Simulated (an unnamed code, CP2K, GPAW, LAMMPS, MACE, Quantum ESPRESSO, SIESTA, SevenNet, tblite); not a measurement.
## Glassy 83P2O5-8BaO-8K2O (mol %) (75 atoms) in other programs, against a plane-wave reference

Aim: run glassy 83P2O5-8BaO-8K2O (mol %) (75 atoms) in several programs and set results side by side. A plane-wave run serves as the reference.

Main program and level: Quantum ESPRESSO 7.5; Kohn-Sham DFT, PBE, SSSP efficiency 1.3.0 pseudopotentials, plane waves.

## (1) The structure

The cell holds 75 atoms: 20 P, 1 Ba, 2 K and 52 O. Its edges and angles: a = 10.140 Å, b = 10.140 Å, c = 10.140 Å, α = 90.0°, β = 90.0°, γ = 90.0°. 75 atoms (20 P, 1 Ba, 2 K, 52 O) placed at random at 2.53 g/cm³, melted at 4000 K for 10 ps at fixed volume with the Morse and Coulomb pair potential with partial charges (Pedone, Malavasi, Menziani, Cormack and Segre, J. Phys. Chem. B 110, 11780 (2006)). Quenched from 4000 K to 300 K at 20 K/ps and fixed volume, held 10 ps at zero pressure.

## (2) Reference: Quantum ESPRESSO, plane waves

Contents of pw.in:

```
&control
  calculation = 'scf'
  pseudo_dir = './pseudo'
  outdir = './tmp'
  disk_io = 'none'
  tprnfor = .true.
  tstress = .true.
/
&system
  ibrav = 0
  nat = 75
  ntyp = 4
  ecutwfc = 60
  ecutrho = 480
  nosym = .true.
  occupations = 'smearing'
  smearing = 'fd'
  degauss = 0.003675
/
&electrons
  conv_thr = 3.8e-07
  electron_maxstep = 100
  mixing_beta = 0.4
  mixing_mode = 'plain'
  diagonalization = 'david'
/
ATOMIC_SPECIES
P 30.974 P.upf
Ba 137.327 Ba.upf
K 39.098 K.upf
O 15.999 O.upf
CELL_PARAMETERS angstrom
10.13964 0.00000 0.00000
0.00000 10.13964 0.00000
0.00000 0.00000 10.13964
ATOMIC_POSITIONS crystal
P 0.08868 0.61468 0.60758
P 0.64453 0.10843 0.87626
P 0.27822 0.12003 0.08374
P 0.81104 0.59114 0.48666
P 0.46270 0.53048 0.25459
P 0.30271 0.41090 0.01848
P 0.49650 0.77384 0.80287
P 0.46810 0.47510 0.76448
P 0.99168 0.78222 0.84082
P 0.65682 0.83184 0.54966
P 0.66804 0.34139 0.39520
P 0.75388 0.12157 0.59809
[... 59 atom lines left out ...]
O 0.83738 0.87807 0.34717
O 0.04734 0.36313 0.30922
O 0.16316 0.67647 0.16614
O 0.64362 0.04617 0.22398
K_POINTS gamma
```

The run is started by

```bash
$ OMP_NUM_THREADS=1 mpirun -np 4 pw.x -in pw.in > output.txt
```

What it wrote:

```text
Program PWSCF
     gamma-point specific algorithms are used
     one sub-group per band group will be used
     scalapack distributed-memory algorithm (size of sub-group:  2*  2 procs)
     Parallelization info
     sticks:   dense  smooth     PW     G-vecs:    dense   smooth      PW
     Min        3504    1753    437               312317   110482   13863
     Max        3506    1756    440               312326   110492   13868
     Sum       14021    7017   1757              1249289   441943   55467
     bravais-lattice index     =            0
     lattice parameter (alat)  =      19.1611  a.u.
     unit-cell volume          =    7035.0017 (a.u.)^3
     number of atoms/cell      =           75
     number of atomic types    =            4
     number of electrons       =       440.00
[... lines left out ...]
     scf convergence threshold =      3.8E-07
[... lines left out ...]
     number of k points=     1  Fermi-Dirac smearing, width (Ry)=  0.0037
[... lines left out ...]
     total energy              =   -3107.25660448 Ry
[... lines left out ...]
     total energy              =   -3111.92788889 Ry
[... lines left out ...]
     total energy              =   -3111.89282142 Ry
[... lines left out ...]
     total energy              =   -3112.11940301 Ry
[... lines left out ...]
     total energy              =   -3112.11940309 Ry
[... lines left out ...]
   -25.6607 -24.4233 -21.8557 -20.9331 -20.4933 -20.2238 -20.1693 -19.9476
   -19.6577 -19.5749 -19.4560 -19.2736 -19.2077 -19.0585 -18.8471 -18.7462
   -18.7060 -18.5269 -18.3241 -18.2257 -18.0884 -18.0114 -17.9271 -17.7576
[...]
10.6006  10.6365  10.7263  10.7721  10.7915  10.8101  10.9474  11.0175
    11.0697  11.1449  11.1686  11.2423  11.3037  11.3751  11.3964  11.4770
     the Fermi energy is     5.5695 ev
!    total energy              =   -3112.11940308 Ry
     estimated scf accuracy    <       0.00000015 Ry
     smearing contrib. (-TS)   =      -0.00365843 Ry
     internal energy E=F+TS    =   -3112.11574465 Ry
     The total energy is F=E-TS. E is the sum of the following terms:
     one-electron contribution =   -1332.69323955 Ry
     hartree contribution      =     889.21545984 Ry
     xc contribution           =    -525.88394750 Ry
     ewald contribution        =   -1162.81051632 Ry
     one-center paw contrib.   =    -979.94350112 Ry
     convergence has been achieved in  20 iterations
     Forces acting on atoms (cartesian axes, Ry/au):
     atom    1 type  1   force =     0.04175943   -0.01871742    0.00785903
     atom    2 type  1   force =    -0.19810499    0.01478521    0.08847245
     atom    3 type  1   force =     0.05464178   -0.05663985    0.16968107
[...]
atom   74 type  4   force =     0.00114760   -0.01804567    0.00987519
     atom   75 type  4   force =    -0.02046744    0.02232192   -0.00114246
     Total force =     0.893732     Total SCF correction =     0.000810
     Computing stress (Cartesian axis) and pressure
          total   stress  (Ry/bohr**3)                   (kbar)     P=       30.55
   0.00004216  -0.00007579  -0.00005334            6.20      -11.15       -7.85
  -0.00007579   0.00015583   0.00001327          -11.15       22.92        1.95
  -0.00005334   0.00001327   0.00042513           -7.85        1.95       62.54
     Message from routine punch:
     Nothing written, as per user request (disk_io='none')
```

Elapsed: 4.2 min, on 4 MPI ranks of Arm Neoverse V1, shared host; peak memory 3.2 GiB.

Banners, paths, timers and routine set-up lines are dropped from the logs unmarked, and long logs keep their key lines alone; longer cuts are marked.

Numbers from this run:

- r.m.s. force component: 1.532 eV/Å
- longest force: 8.042 eV/Å
- pressure: 3.055 GPa

## (3) What was run beside it

The programs:
- CP2K 2026.2: Gaussian basis with GTH pseudopotentials and a plane-wave density; labels give functional, basis (MOLOPT sets; SR short-range, UZH the newer set with its own potentials), grid cutoff/relative cutoff and solver (OT: orbital transformation; TRS4, TC2, SIGN: linear-scaling purification with its sparsity filter), or its built-in tight binding.
- GPAW 26.7.0: PAW with atomic orbitals (LCAO), plane waves or a real-space grid of spacing h.
- MACE: machine-learned potential, published weights.
- SIESTA 5.4.2: numerical atomic orbitals, whose automatically made sets are far from complete, with PseudoDojo norm-conserving potentials that we converted to its format (checked against plane waves on the same files for H, C, O, Si, Ge and Ca alone); labels give functional, basis size, energy shift and mesh cutoff.
- SevenNet: machine-learned potential, published weights.
- tblite 0.8.0: extended tight binding, driven from Python.

All use the same cell and atoms; the electronic-structure runs use the same k-mesh, and an electronic temperature of 580 K (0.05 eV) where levels are smeared.

Differences are against the plane-wave reference, forces as r.m.s. over components; share is that over the reference's r.m.s. force, slope the least-squares factor from reference forces to these. Total energies of different programs have different zeros and aren't compared.

| run | Δ force, r.m.s. (meV/Å) | share (%) | slope | Δ pressure (GPa) | cores | CPU time | memory (GiB) |
| --- | --- | --- | --- | --- | --- | --- | --- |
| reference | - | - | - | - | 4 | 17 min | 3.2 |
| CP2K PBE, DZVP-MOLOPT-SR, 600/50 Ry, diagonalisation | 199 | 13.0 | 1.059 | 0.905 | 2 | - | - |
| CP2K PBE, DZVP-UZH, 600/50 Ry, diagonalisation | 142 | 9.29 | 1.034 | 0.474 | 4 | - | - |
| CP2K PBE, SZV-MOLOPT-SR, 600/50 Ry, diagonalisation (coarse) | 3092 | 202 | 0.993 | 45.8 | 1 | - | - |
| GPAW PBE, LCAO dzp, h 0.18 Å | 471 | 30.8 | 1.069 | - | 1 | - | - |
| GPAW PBE, LCAO sz(dzp), h 0.18 Å (coarse) | 3118 | 204 | 0.887 | - | 1 | - | - |
| MACE MP-0b2 small potential | 446 | 29.1 | 0.887 | -0.985 | 1 | - | - |
| SIESTA PBE, DZP, shift 0.01 Ry, mesh 100 Ry (coarse) | 272 | 17.8 | 1.071 | 2.52 | 1 | - | - |
| SIESTA PBE, DZP, shift 0.01 Ry, mesh 500 Ry | 269 | 17.5 | 1.071 | 2.42 | 2 | - | - |
| SIESTA PBE, SZP, shift 0.01 Ry, mesh 500 Ry (coarse) | 835 | 54.5 | 1.258 | 12.4 | 2 | - | - |
| SevenNet 0 potential | 290 | 18.9 | 0.942 | -1.10 | 1 | - | - |
| SevenNet l3i5 potential | 239 | 15.6 | 0.957 | -1.09 | 1 | - | - |
| tblite GFN1-xTB | 676 | 44.2 | 1.046 | 0.503 | 1 | - | - |

Rows marked coarse were listed beforehand as settings not expected to be converged; some can still land near the reference.

CPU time is summed over cores on a shared host, where runs went side by side, so it is rough. Memory under MPI is the largest rank's times the ranks.

Runs without a result: CP2K GFN1-xTB, diagonalisation (not converged, the SCF not settling).

Mean charges by element (e), by run and scheme:

| run | scheme | P | Ba | K | O |
| --- | --- | --- | --- | --- | --- |
| CP2K PBE, DZVP-MOLOPT-SR, 600/50 Ry, diagonalisation | Mulliken | +0.73 | +1.36 | +0.69 | -0.33 |
| CP2K PBE, DZVP-MOLOPT-SR, 600/50 Ry, diagonalisation | Hirshfeld | +0.55 | +0.56 | +0.37 | -0.24 |
| CP2K PBE, DZVP-UZH, 600/50 Ry, diagonalisation | Mulliken | +1.11 | +1.46 | +0.80 | -0.49 |
| CP2K PBE, DZVP-UZH, 600/50 Ry, diagonalisation | Hirshfeld | +0.55 | +0.53 | +0.36 | -0.23 |
| SIESTA PBE, DZP, shift 0.01 Ry, mesh 500 Ry | Hirshfeld | +0.46 | +0.62 | +0.33 | -0.20 |
| tblite GFN1-xTB | Mulliken | +0.55 | +1.20 | +0.71 | -0.26 |

Within one program, basis, potentials and functional, energies share a zero. Each run against its twin at the usual cutoff or grid and solver:

| run | twin | Δ energy (meV/atom) | Δ force, r.m.s. (meV/Å) |
| --- | --- | --- | --- |
| SIESTA PBE, DZP, shift 0.01 Ry, mesh 100 Ry | DZP, shift 0.01 Ry, mesh 500 Ry | 5.66 | 24.6 |

## (4) Results

- reference r.m.s. force component: 1.53 eV/Å
- nearest in forces: CP2K PBE, DZVP-UZH, 600/50 Ry, diagonalisation, 9.3 %
- farthest in forces: GPAW PBE, LCAO sz(dzp), h 0.18 Å (coarse), 204 %

The PBE runs in local orbitals, coarse settings apart, differ by 9.3 % (CP2K PBE, DZVP-UZH, 600/50 Ry, diagonalisation) to 31 % (GPAW PBE, LCAO dzp, h 0.18 Å); basis, grid and potentials can all enter. Tight binding differs by 44 % (tblite GFN1-xTB); it is another model, with fitted parameters of its own, and the xTB methods hold dispersion. Machine-learned potentials differ by 16 % (SevenNet l3i5 potential) to 29 % (MACE MP-0b2 small potential); they were trained on other programs' data. Runs with settings chosen to be coarse differ by 18 % (SIESTA PBE, DZP, shift 0.01 Ry, mesh 100 Ry) to 204 % (GPAW PBE, LCAO sz(dzp), h 0.18 Å), their programs' other errors included. In pressure, CP2K PBE, SZV-MOLOPT-SR, 600/50 Ry, diagonalisation misses by +45.8 GPa, at the same functional. Charges hang on model, scheme and program or settings: among these rows the mean for Ba runs from +0.53 to +1.46 e. Periodic xTB results under one method name differ between programs and library versions. The reference's pressure holds the uncorrected Pulay stress of its 60 Ry basis, so small pressure differences, and their order, may be the reference's own error. In our tests on small cells the SSSP efficiency potentials stood apart from two norm-conserving sets, for C–F bonds most and for P–O bonds less, so differences between them and other runs here needn't be the other run's error. Machine-learned potentials mimic data converged in k, so the reference's own k-point error enters their differences. The quench rate of 20 K/ps is many orders above laboratory rates, so the cell is likely richer in defects and strain than a real sample. The network of bonds at the start is that of the classical potential that made the cell, and needn't be the one that DFT or experiment would give. The reference's stress is far from hydrostatic: its diagonal is 0.6, 2.3, 6.3 GPa, compression counted positive. The electronic-structure runs sample only Γ, in a cell whose shortest periodic width is 10 Å. Spin–orbit coupling is left out, which matters for the levels of the heavy elements.

[Also dropped from logs without a mark: logging warnings of Python, and SIESTA's first energy breakdown and zero terms.]

[Logs are printed without paths, hosts, clocks, repeated set-up lines and the standing remarks that a program may print on its own settings, such as how far it seeks lower states.]

[Hosts, paths, dates, database ids (printed as entryN), source tags and the programs' standing remarks are cut or masked in the printed files.]
